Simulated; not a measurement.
# Simulated XPS, UPS and emission spectra of CoSi

What would valence photoemission of CoSi look like, and what sets its shape?

From the literature, measured:
- Band energy, maximum splitting of the lower double Weyl branches midway between Gamma and R: 0.4 eV (ARPES with photon energy varied along Gamma-R; single crystal by chemical vapour transport, cleaved along (001); 25 K; Splitting between two branches, not an energy relative to the Fermi level; taken from second-derivative intensity and EDCs). “Observation of Chiral Fermions with a Large Topological Charge and and Associated Fermi-Arc Surface States in CoSi”, 2018, arxiv:1809.01312.
- Band energy, flat band at Gamma, energy below the Fermi level: 5 meV (ARPES; single crystals from earlier work; Literature ARPES value; position relative to Fermi level possibly shifted by internal electron doping or correlation). Quoted in “Chirality locking charge density waves in a chiral crystal”, 2022, pmc:9133074.

Main program and level: unnamed code; DFT, PBEsol, plane-wave PAW, default files, scalar-relativistic, in the first sound run; inputs show where later runs differ.

Report form: the programs' logs are mostly left out.

The database entry behind the starting cell differs from later determinations by our own check (0.1 to 0.3 % short, probably kX units), so it need not match the best structure at ambient conditions.

## Step 1: Starting point

The structure is cubic, space group P2_13 (No. 198). The conventional cell has a = 4.438 Å, b = 4.438 Å, c = 4.438 Å, α = 90.00°, β = 90.00°, γ = 90.00°. Nearest to Co lie 7 Si at 2.28 to 2.47 Å. Nearest to Si lie 7 Co at 2.28 to 2.47 Å. Farther neighbours are not listed.

As a file:

```cif
data_structure
_symmetry_space_group_name_H-M 'P 1'
_symmetry_Int_Tables_number 1
_cell_length_a 4.4380
_cell_length_b 4.4380
_cell_length_c 4.4380
_cell_angle_alpha 90.000
_cell_angle_beta 90.000
_cell_angle_gamma 90.000
_cell_volume 87.41
loop_
_atom_site_label
_atom_site_type_symbol
_atom_site_fract_x
_atom_site_fract_y
_atom_site_fract_z
_atom_site_occupancy
Co1 Co 0.86000 0.64000 0.36000 1
Co2 Co 0.64000 0.36000 0.86000 1
Co3 Co 0.36000 0.86000 0.64000 1
Co4 Co 0.14000 0.14000 0.14000 1
Si5 Si 0.15700 0.34300 0.65700 1
Si6 Si 0.34300 0.65700 0.15700 1
Si7 Si 0.65700 0.15700 0.34300 1
Si8 Si 0.84300 0.84300 0.84300 1
```

## Step 2: Self-consistent run, DOS and bands

The base run gives the projected DOS, from which the spectra are built. The DOS is taken on a denser mesh than the density.

Input file input.yaml:

```yaml
crystal:
  lattice:
    - [4.438, 0.0, 0.0]
    - [0.0, 4.438, 0.0]
    - [0.0, 0.0, 4.438]
  atoms:
    - { symbol: Co, position: [0.86, 0.64, 0.36], spin: 2.0 }
    - { symbol: Co, position: [0.64, 0.36, 0.86], spin: 2.0 }
    - { symbol: Co, position: [0.36, 0.86, 0.64], spin: 2.0 }
    - { symbol: Co, position: [0.14, 0.14, 0.14], spin: 2.0 }
    - { symbol: Si, position: [0.157, 0.343, 0.657] }
    - { symbol: Si, position: [0.343, 0.657, 0.157] }
    - { symbol: Si, position: [0.657, 0.157, 0.343] }
    - { symbol: Si, position: [0.843, 0.843, 0.843] }
magnetization:
  spin_polarized: true
kpoints:
  mp_grid: { grid: [8, 8, 8] }
  band_path:
    path:
      - [[0.0, 0.0, 0.0], [0.0, 0.5, 0.0], [0.5, 0.5, 0.0], [0.0, 0.0, 0.0], [0.5, 0.5, 0.5], [0.0, 0.5, 0.0]]
      - [[0.5, 0.5, 0.5], [0.5, 0.5, 0.0], [0.5, 0.0, 0.0]]
    npoints: 12
scf:
  occupations: { method: fermi_dirac, width: 0.05 }
  n_extra_bands: 20
hamiltonian:
  xc: pbesol
  pseudopotentials: { kind: paw }
output:
  forces: true
  stress: true
  dos:
    projected: true
    de: 0.05
    e_range: [-28, 12]
    nscf_kmesh: { grid: [12, 12, 12] }
  fatbands: true
  write_density: true
  write_potential: true
  elf: true
  volumetric_format: npy
```

On the command line:

```bash
$ dft run input.yaml --threads 4 --pin off --max-ram 8192MiB --backend cpu --events-out ev --progress --plain --runs-dir out
```

The job ended after 71 s (4 threads of Arm Neoverse V2, shared host; peak memory 0.87 GiB).

This step gave:

```
free energy                                    : -22863.6868 eV
energy at zero smearing                        : -22863.6797 eV
smearing term TS                               : 0.01426 eV
Fermi energy                                   : 16.53 eV
symmetry operations                            : 12
pressure                                       : -7.179 GPa
zero of energy                                 : Fermi level
share of occupied states in no projected shell : 0.0209 of the occupied states in the window
DOS at the Fermi level                         : 0.6927 states/eV/cell
```

Electronic bands along the path, in eV, zero at the Fermi level; # counts the bands kept:

| point | up #25 | up #26 | up #27 | up #28 | down #25 | down #26 | down #27 | down #28 |
| --- | --- | --- | --- | --- | --- | --- | --- | --- |
| Γ | -0.04 | -0.04 | -0.04 | 2.45 | -0.04 | -0.04 | -0.04 | 2.45 |
| halfway | -0.36 | -0.21 | 0.70 | 1.61 | -0.36 | -0.21 | 0.70 | 1.61 |
| X | -0.51 | -0.51 | 0.96 | 0.96 | -0.51 | -0.51 | 0.96 | 0.96 |
| halfway | -0.35 | -0.35 | 0.84 | 0.84 | -0.35 | -0.35 | 0.84 | 0.84 |
| M | -0.06 | -0.06 | 0.54 | 0.54 | -0.06 | -0.06 | 0.54 | 0.54 |
| halfway | -0.53 | -0.18 | 0.75 | 1.59 | -0.53 | -0.18 | 0.75 | 1.59 |
| Γ | -0.04 | -0.04 | -0.04 | 2.45 | -0.04 | -0.04 | -0.04 | 2.45 |
| halfway | -0.54 | -0.18 | 0.46 | 1.47 | -0.54 | -0.18 | 0.46 | 1.47 |
| R | -0.25 | -0.25 | -0.25 | -0.25 | -0.25 | -0.25 | -0.25 | -0.25 |
| halfway | -0.39 | -0.39 | 0.67 | 0.67 | -0.39 | -0.39 | 0.67 | 0.67 |
| X | -0.51 | -0.51 | 0.96 | 0.96 | -0.51 | -0.51 | 0.96 | 0.96 |
| jump to R | -0.25 | -0.25 | -0.25 | -0.25 | -0.25 | -0.25 | -0.25 | -0.25 |
| halfway | -0.28 | -0.28 | 0.22 | 0.22 | -0.28 | -0.28 | 0.22 | 0.22 |
| M | -0.06 | -0.06 | 0.54 | 0.54 | -0.06 | -0.06 | 0.54 | 0.54 |
| halfway | -0.41 | -0.41 | 1.13 | 1.13 | -0.41 | -0.41 | 1.13 | 1.13 |
| X1 | -0.51 | -0.51 | 0.96 | 0.96 | -0.51 | -0.51 | 0.96 | 0.96 |

Of the projections kept (Co s, Co d, Si s, Si p, not projected), the largest for each band there; the rest of the weight can lie on other orbitals:

| point | up #25 | up #26 | up #27 | up #28 | down #25 | down #26 | down #27 | down #28 |
| --- | --- | --- | --- | --- | --- | --- | --- | --- |
| Γ | Co d 0.84 | Co d 0.84 | Co d 0.84 | Co d 0.36 | Co d 0.84 | Co d 0.84 | Co d 0.84 | Co d 0.36 |
| X | Co d 0.90 | Co d 0.90 | Co d 0.63 | Co d 0.63 | Co d 0.90 | Co d 0.90 | Co d 0.63 | Co d 0.63 |
| M | Co d 0.75 | Co d 0.75 | Co d 0.72 | Co d 0.72 | Co d 0.75 | Co d 0.75 | Co d 0.72 | Co d 0.72 |
| Γ | Co d 0.84 | Co d 0.84 | Co d 0.84 | Co d 0.36 | Co d 0.84 | Co d 0.84 | Co d 0.84 | Co d 0.36 |
| R | Co d 0.88 | Co d 0.88 | Co d 0.88 | Co d 0.88 | Co d 0.88 | Co d 0.88 | Co d 0.88 | Co d 0.88 |
| X | Co d 0.90 | Co d 0.90 | Co d 0.63 | Co d 0.63 | Co d 0.90 | Co d 0.90 | Co d 0.63 | Co d 0.63 |

The DOS has structure finer than the step of the table below, so its rows give means over 1 eV, whole bins alone (the curve runs from -15.2 to 9.22 eV). Peaks (eV: height): total -3.2: 12.1, -2.8: 20.9, -1.4: 12.5, -0.5: 10.00; Co 3d -3.2: 8.63, -2.8: 16.0, -1.4: 11.7, -0.5: 9.19; Si 3p -5.0: 2.81, -4.0: 2.89, -3.2: 2.44, -2.8: 3.15; Si 3s -10.7: 1.09, -9.2: 1.24, 1.8: 0.807, 2.1: 1.08; Co 4s 3.0: 0.630, 4.0: 0.684, 4.6: 0.797, 8.0: 0.669.

* holds the states left over by the projection beside any projected weight of its own. DOS against E, zero at the Fermi level; means over each step; values in states/eV/cell:

| E (eV) | total | Co 3d | Si 3p | Si 3s | Co 4s | Co 4p* |
| --- | --- | --- | --- | --- | --- | --- |
| -14 | 0.0346 | 7.3e-5 | 0.00107 | 0.0156 | 0.0177 | 2.3e-5 |
| -13 | 0.520 | 0.00264 | 0.0653 | 0.238 | 0.212 | 0.00161 |
| -12 | 0.903 | 0.0126 | 0.201 | 0.432 | 0.250 | 0.00649 |
| -11 | 1.47 | 0.0473 | 0.391 | 0.784 | 0.230 | 0.0172 |
| -10 | 1.01 | 0.0615 | 0.291 | 0.566 | 0.0770 | 0.0139 |
| -9 | 1.94 | 0.210 | 0.703 | 0.823 | 0.180 | 0.0223 |
| -8 | 1.42 | 0.251 | 0.430 | 0.647 | 0.0740 | 0.0189 |
| -7 | 1.66 | 0.314 | 0.744 | 0.405 | 0.177 | 0.0205 |
| -6 | 2.81 | 0.725 | 1.57 | 0.235 | 0.249 | 0.0359 |
| -5 | 3.32 | 1.16 | 1.66 | 0.240 | 0.201 | 0.0621 |
| -4 | 4.73 | 2.59 | 1.69 | 0.213 | 0.123 | 0.114 |
| -3 | 10.8 | 8.14 | 1.82 | 0.216 | 0.230 | 0.420 |
| -2 | 8.57 | 7.37 | 0.823 | 0.0667 | 0.0638 | 0.242 |
| -1 | 9.37 | 8.70 | 0.364 | 0.0675 | 0.0310 | 0.211 |
| 0 | 4.24 | 3.64 | 0.435 | 0.0749 | 0.0322 | 0.0615 |
| 1 | 2.99 | 1.88 | 0.744 | 0.229 | 0.0500 | 0.0839 |
| 2 | 3.59 | 1.61 | 0.991 | 0.684 | 0.155 | 0.151 |
| 3 | 3.77 | 1.10 | 1.39 | 0.586 | 0.407 | 0.296 |
| 4 | 3.92 | 0.703 | 1.62 | 0.476 | 0.594 | 0.529 |
| 5 | 3.43 | 0.401 | 1.50 | 0.262 | 0.567 | 0.701 |
| 6 | 3.23 | 0.275 | 1.42 | 0.170 | 0.413 | 0.949 |
| 7 | 3.05 | 0.191 | 1.14 | 0.106 | 0.403 | 1.21 |
| 8 | 3.47 | 0.160 | 0.956 | 0.0907 | 0.441 | 1.82 |

Sums over each group's atoms; a table of it gives point samples, which can step over narrow peaks. Table of DOS of the group by E, zero at the Fermi level; values in states/eV:

| E (eV) | Co1: Co 3d | Si5: Si 3p | Si5: Si 3s | Co1: Co 4s |
| --- | --- | --- | --- | --- |
| -14 | 0 | 0 | 0 | 0 |
| -13 | 0.00239 | 0.0635 | 0.242 | 0.221 |
| -12 | 0.0120 | 0.201 | 0.430 | 0.252 |
| -11 | 0.0432 | 0.380 | 0.745 | 0.230 |
| -10 | 0.0656 | 0.283 | 0.570 | 0.0587 |
| -9 | 0.245 | 0.855 | 1.01 | 0.222 |
| -8 | 0.236 | 0.391 | 0.605 | 0.0628 |
| -7 | 0.296 | 0.761 | 0.366 | 0.191 |
| -6 | 0.734 | 1.65 | 0.240 | 0.256 |
| -5 | 1.33 | 2.09 | 0.288 | 0.232 |
| -4 | 2.69 | 1.91 | 0.260 | 0.114 |
| -3 | 8.83 | 1.84 | 0.240 | 0.299 |
| -2 | 6.34 | 0.853 | 0.0660 | 0.0484 |
| -1 | 10.3 | 0.388 | 0.0840 | 0.0372 |
| 0 | 1.68 | 0.245 | 0.0395 | 0.0182 |
| 1 | 1.46 | 0.671 | 0.144 | 0.0468 |
| 2 | 2.01 | 1.24 | 0.873 | 0.192 |
| 3 | 1.34 | 1.74 | 0.680 | 0.551 |
| 4 | 0.733 | 1.69 | 0.505 | 0.636 |
| 5 | 0.374 | 1.42 | 0.241 | 0.549 |
| 6 | 0.265 | 1.37 | 0.156 | 0.449 |
| 7 | 0.225 | 1.34 | 0.128 | 0.503 |
| 8 | 0.210 | 1.28 | 0.118 | 0.612 |
| 9 | 0.0817 | 0.454 | 0.0454 | 0.230 |

This run's widths, added to any smearing of the DOS itself: Gaussian 0.1 eV, Lorentzian 0.1 eV plus 0.03 an eV of depth. Table of intensity by binding energy, zero at the Fermi level; values in % of the maximum within 13 eV:

| binding energy (eV) | 21.2 eV | 150 eV | 1486.7 eV | 5414.7 eV | 5950 eV |
| --- | --- | --- | --- | --- | --- |
| -1 | 1.07 | 1.09 | 1.09 | 1.10 | 1.10 |
| 0 | 13.4 | 13.7 | 13.3 | 11.9 | 11.7 |
| 1 | 84.2 | 87.1 | 83.1 | 65.5 | 63.1 |
| 2 | 58.7 | 59.7 | 57.8 | 48.8 | 47.6 |
| 3 | 70.8 | 70.4 | 71.2 | 74.7 | 75.1 |
| 4 | 29.4 | 27.3 | 30.2 | 41.0 | 42.3 |
| 5 | 16.3 | 13.6 | 18.0 | 36.7 | 39.1 |
| 6 | 10.6 | 8.27 | 12.7 | 32.9 | 35.6 |
| 7 | 5.92 | 4.30 | 9.51 | 33.4 | 36.5 |
| 8 | 4.95 | 3.48 | 10.00 | 38.5 | 42.0 |
| 9 | 5.69 | 3.54 | 12.8 | 54.2 | 59.4 |
| 10 | 2.95 | 1.70 | 7.98 | 35.9 | 39.3 |
| 11 | 2.62 | 1.64 | 9.79 | 47.9 | 52.8 |
| 12 | - | 0.929 | 6.45 | 34.0 | 37.7 |
| 13 | - | 0.505 | 3.93 | 22.0 | 24.4 |
| 14 | - | 0.154 | 0.793 | 4.11 | 4.56 |
| 15 | - | 0.0906 | 0.305 | 1.37 | 1.51 |

Maxima picked by a test of local sharpness, so broad peaks and shoulders can be missing; peaks within 0.45 eV of a curve's cut are left out. Valence peaks, by row, the first 40 of 42 rows:

| photon energy (eV) | binding energy (eV) | height (% of the maximum within 13 eV) | main shell | its share (%) |
| --- | --- | --- | --- | --- |
| 21.2 | 7.2 | 6.745 | Co 3d | 51.32 |
| 21.2 | 5.6 | 12.13 | Co 3d | 64.13 |
| 21.2 | 4.5 | 20.04 | Co 3d | 76.15 |
| 21.2 | 2.8 | 100 | Co 3d | 93.24 |
| 21.2 | 1.35 | 89.55 | Co 3d | 98.25 |
| 21.2 | 0.35 | 66.87 | Co 3d | 96.87 |
| 150 | 7.2 | 4.921 | Co 3d | 73.79 |
| 150 | 5.55 | 9.789 | Co 3d | 83.59 |
| 150 | 4.45 | 17.82 | Co 3d | 90.41 |
| 150 | 2.8 | 100 | Co 3d | 97.79 |
| 150 | 1.35 | 92.73 | Co 3d | 99.5 |
| 150 | 0.35 | 68.66 | Co 3d | 98.95 |
| 1487 | 10.6 | 11.28 | Si 3s | 77.34 |
| 1487 | 9 | 12.83 | Si 3s | 67.62 |
| 1487 | 7.25 | 11.86 | Si 3s | 52.57 |
| 1487 | 5.6 | 14.16 | Co 3d | 53.82 |
| 1487 | 4.5 | 21.56 | Co 3d | 69.38 |
| 1487 | 2.8 | 100 | Co 3d | 91.37 |
| 1487 | 1.35 | 88.2 | Co 3d | 97.75 |
| 1487 | 0.35 | 66.13 | Co 3d | 95.99 |
| 5415 | 10.65 | 53.68 | Si 3s | 78.65 |
| 5415 | 9.05 | 54.39 | Si 3s | 77.15 |
| 5415 | 7.25 | 43.54 | Si 3s | 69.52 |
| 5415 | 6.1 | 33.78 | Si 3s | 38.79 |
| 5415 | 5.65 | 34.08 | Si 3s | 37.79 |
| 5415 | 4.9 | 38.89 | Si 3s | 38.26 |
| 5415 | 4.55 | 37.4 | Si 3s | 37.33 |
| 5415 | 3.95 | 42.32 | Co 3d | 41.89 |
| 5415 | 2.8 | 100 | Co 3d | 64.58 |
| 5415 | 1.35 | 68.47 | Co 3d | 89 |
| 5415 | 0.35 | 54.9 | Co 3d | 81.72 |
| 5950 | 10.65 | 59.06 | Si 3s | 78.3 |
| 5950 | 9.05 | 59.64 | Si 3s | 77.06 |
| 5950 | 7.25 | 47.58 | Si 3s | 69.67 |
| 5950 | 6.1 | 36.57 | Co 4s | 40.7 |
| 5950 | 5.65 | 36.76 | Co 4s | 39.61 |
| 5950 | 4.9 | 41.42 | Si 3s | 39.36 |
| 5950 | 4.55 | 39.48 | Si 3s | 38.73 |
| 5950 | 3.95 | 43.6 | Co 3d | 38.45 |
| 5950 | 2.8 | 100 | Co 3d | 61.05 |

Shapes are the site's partial DOS without matrix elements, which overweights lines from ligand s bands. The intensity by emission energy less the core level's binding energy, zero at the Fermi level; read off at these points; values in % of the unpolarised maximum:

| emission energy less the core level's binding energy (eV) | Co L-alpha | Si K-beta | Si L2,3 |
| --- | --- | --- | --- |
| -15.00 | 0.231 | 1.34 | 1.77 |
| -14.50 | 0.256 | 1.72 | 2.88 |
| -14.00 | 0.288 | 2.44 | 6.63 |
| -13.50 | 0.332 | 3.86 | 16.4 |
| -13.00 | 0.394 | 6.26 | 29.4 |
| -12.50 | 0.483 | 9.49 | 41.8 |
| -12.00 | 0.612 | 13.3 | 54.3 |
| -11.50 | 0.800 | 17.4 | 69.8 |
| -11.00 | 1.06 | 21.5 | 90.1 |
| -10.58 | 1.29 | 23.5 | 99.0 |
| -10.50 | 1.33 | 23.7 | 98.1 |
| -10.00 | 1.61 | 24.1 | 77.9 |
| -9.50 | 2.16 | 28.9 | 73.9 |
| -9.00 | 2.97 | 35.7 | 96.5 |
| -8.78 | 3.29 | 36.7 | 100.0 |
| -8.50 | 3.61 | 36.2 | 96.4 |
| -8.00 | 4.12 | 34.6 | 82.6 |
| -7.50 | 4.83 | 39.1 | 73.0 |
| -7.00 | 5.66 | 50.5 | 52.1 |
| -6.50 | 7.31 | 67.0 | 32.0 |
| -6.00 | 9.98 | 82.3 | 30.7 |
| -5.50 | 12.9 | 89.3 | 29.5 |
| -5.00 | 17.4 | 95.6 | 31.8 |
| -4.50 | 24.5 | 97.9 | 32.4 |
| -4.00 | 36.6 | 99.1 | 29.1 |
| -3.50 | 57.4 | 100.0 | 28.0 |
| -3.38 | 63.7 | 100.0 | 28.2 |
| -3.00 | 83.2 | 98.7 | 27.5 |
| -2.50 | 92.2 | 83.9 | 18.7 |
| -2.00 | 90.7 | 57.3 | 10.4 |
| -1.50 | 98.7 | 37.7 | 8.33 |
| -1.38 | 99.9 | 34.8 | 8.54 |
| -1.00 | 93.9 | 29.9 | 9.62 |
| -0.50 | 69.8 | 27.4 | 9.76 |
| 0.00 | 37.5 | 18.7 | 5.63 |
| 0.50 | 13.4 | 8.12 | 1.10 |
| 1.00 | 5.70 | 4.05 | 0.371 |

Sums over each group's atoms; left-over states aren't shared out by site. Site centres, by row:

| group | element | shell | occupied states | centre of occupied part (eV) | centre up to the window's top (eV) |
| --- | --- | --- | --- | --- | --- |
| Co1 | Co | 4s | 2.14 | -7.759 | 0.1344 |
| Co1 | Co | 3d | 32.61 | -2.337 | -1.473 |
| Si5 | Si | 3s | 4.993 | -8.526 | -4.335 |
| Si5 | Si | 3p | 11.05 | -5.188 | -0.4302 |

Window up to 9.2 eV. Shell moments, by row:

| element | shell | occupied states an atom | centre of occupied part (eV) | rms width of occupied part (eV) | centre up to the window's top (eV) | rms width up to the window's top (eV) |
| --- | --- | --- | --- | --- | --- | --- |
| Co | 4s | 0.535 | -7.759 | 3.642 | 0.1344 | 7.002 |
| Co | 4p* | 0.3085 | -3.114 | 2.228 | 5.285 | 4.032 |
| Co | 3d | 8.154 | -2.337 | 1.644 | -1.473 | 2.531 |
| Si | 3s | 1.248 | -8.526 | 2.922 | -4.335 | 6.293 |
| Si | 3p | 2.763 | -5.188 | 2.756 | -0.4302 | 5.544 |

ELF in the ac plane at fractional y = 0.140, with atoms of Co and Si within 0.2 Å of it. It is the smooth field of the valence electrons, not physical close to the nuclei.

Ten even steps from '0' (0.16) to '9' (0.97), each cell a mean:
```
00000110001232
22222210001233
44443210001233
44554211011222
34554222222211
24564224554211
24554345543321
23333355211332
10001453120353
01100354111452
15730155313541
49971035555520
37951023444310
03410011122220
```
Columns run along a (4.4 Å), rows up along c (4.4 Å). Atoms in or near the plane, at fractional coordinates: Co at (0.14, 0.14), Si at (0.66, 0.34).

Electrostatic potential energy in the ac plane at fractional y = 0.140, with atoms of Co and Si within 0.2 Å of it. With pseudopotentials it is smooth inside the atoms' cores, unlike the true potential.

Values in eV, 14 rows by 14 columns, each cell a mean:
```
 11   5   3   9  15  17  17  16  13  12  13  15  16  15
 15  14  13  15  16  17  17  15  11  10  11  14  16  16
 15  13  12  13  15  17  17  15  12  11  12  14  15  16
 12   9   7   9  12  15  16  16  15  14  15  16  16  15
 11   7   4   7  11  14  16  16  16  15  16  16  16  15
 13   9   7   9  12  15  15  15  13  11  12  14  16  16
 15  13  12  13  15  15  13   8  -2  -8  -3   8  14  16
 16  16  15  16  16  16  10  -5 -27 -35 -28  -5  10  16
 15  12  11  13  16  15   6 -17 -42 -46 -42 -17   7  14
  3 -10 -14  -4   9  14   7 -15 -40 -45 -40 -15   7  12
-17 -35 -40 -27  -4  12  10  -2 -23 -31 -24  -2  10   7
-29 -45 -46 -40 -14  11  14  11   4   0   3  11  13   3
-24 -42 -45 -35 -10  12  17  16  13  12  13  15  15   5
 -7 -24 -29 -16   3  16  17  17  16  15  15  16  16  12
```
Columns run along a (4.4 Å; values clipped at the 3rd and 97th percentile), rows up along c (4.4 Å). Atoms in or near the plane, at fractional coordinates: Co at (0.14, 0.14), Si at (0.66, 0.34).

Valence density in the ac plane at fractional y = 0.140, with atoms of Co and Si within 0.2 Å of it. It is the smooth field of the valence electrons, not physical close to the nuclei.

Values in e/Å³, 14 rows by 14 columns, each cell a mean:
```
 0  1  1  1  0  0  0  0  0  0  0  0  0  0
 0  0  0  0  0  0  0  0  0  1  0  0  0  0
 0  0  0  0  0  0  0  0  0  0  0  0  0  0
 0  0  0  0  0  0  0  0  0  0  0  0  0  0
 0  0  0  0  0  0  0  0  0  0  0  0  0  0
 0  0  0  0  0  0  0  0  0  0  0  0  0  0
 0  0  0  0  0  0  0  0  0  0  0  0  0  0
 0  0  0  0  0  0  0  0  0  0  0  0  0  0
 0  0  0  0  0  0  0  0  0  0  0  0  0  0
 1  2  2  1  1  0  0  0  0  0  0  0  0  0
 3  9 13  5  1  0  0  0  0  0  0  0  0  1
 6 27 42 13  2  0  0  0  0  0  0  0  0  1
 4 18 27  9  2  0  0  0  0  0  0  0  0  1
 1  4  6  3  1  0  0  0  0  0  0  0  0  0
```
Columns run along a (4.4 Å), rows up along c (4.4 Å). Atoms in or near the plane, at fractional coordinates: Co at (0.14, 0.14), Si at (0.66, 0.34).

Recipe: projected DOS times atomic cross section and asymmetry factor (unpolarised light, 90° from the beam), occupied states only, Fermi edge at 20 K, a Lorentzian width of 0.1 eV growing by 0.03 eV per eV of binding energy, and a resolution of 0.1 eV. Curves are cut 10 eV under the photon energy, above any shell that the free atom's threshold puts out of reach, or at the lower edge of the window: 11.2 eV at 21.2 eV, 15.2 eV at 150 eV, 15.2 eV at 1486.7 eV, 15.2 eV at 5414.7 eV and 15.2 eV at 5950 eV. A star in tables and legends marks shells that hold the states left over by the projection (2.1 % of the filled ones), a stand-in for orbitals that the files don't project on. Matrix elements of the solid and inelastic losses aren't modelled, nor non-dipole terms, which matter above 3 keV.

Share of each shell in the spectrum's area (%), by photon energy:

| shell | 21.2 eV | 150 eV | 1486.7 eV | 5414.7 eV | 5950 eV |
| --- | --- | --- | --- | --- | --- |
| Co 4s | 0.4 | 0.3 | 4.0 | 19.3 | 20.9 |
| Co 3d | 88.0 | 95.0 | 76.2 | 32.8 | 29.5 |
| Si 3s | 3.2 | 1.7 | 14.7 | 43.4 | 45.3 |
| Si 3p | 7.6 | 3.0 | 4.5 | 3.6 | 3.4 |

Cross sections used, in Mb an electron:

| shell | 21.2 eV | 150 eV | 1486.7 eV | 5414.7 eV | 5950 eV |
| --- | --- | --- | --- | --- | --- |
| Co 4s | 0.043 | 0.015 | 3.4e-4 | 2.2e-5 | 1.8e-5 |
| Co 3d | 0.70 | 0.42 | 5.2e-4 | 3.3e-6 | 2.2e-6 |
| Si 3s | 0.13 | 0.041 | 5.3e-4 | 2.1e-5 | 1.6e-5 |
| Si 3p | 0.15 | 0.034 | 8.8e-5 | 1.1e-6 | 7.5e-7 |

At this lattice the functional leaves a pressure of -7.2 GPa, which narrows the bands against the functional's own equilibrium. The starting moments died away, so the state found is non-magnetic. At the Fermi level the DOS is 0.69 states/eV a cell, and on the broadened curves Co 3d holds 84 % of the total there.

(Part 1 of 3 ends here.)

[Logs are printed without paths, hosts, clocks, repeated set-up lines and the standing remarks that a program may print on its own settings, such as how far it seeks lower states.]

[Hosts, paths, dates, database ids (printed as entryN), source tags and the programs' standing remarks are cut or masked in the printed files.]

[Maps of the electrostatic potential energy from the program leave out the sawtooth potential of an applied field or a dipole correction, so their vacuum need not be flat; work functions include it.]

[Peak lists hold at most the 14 tallest peaks of each spectrum; further lines can be left out.]
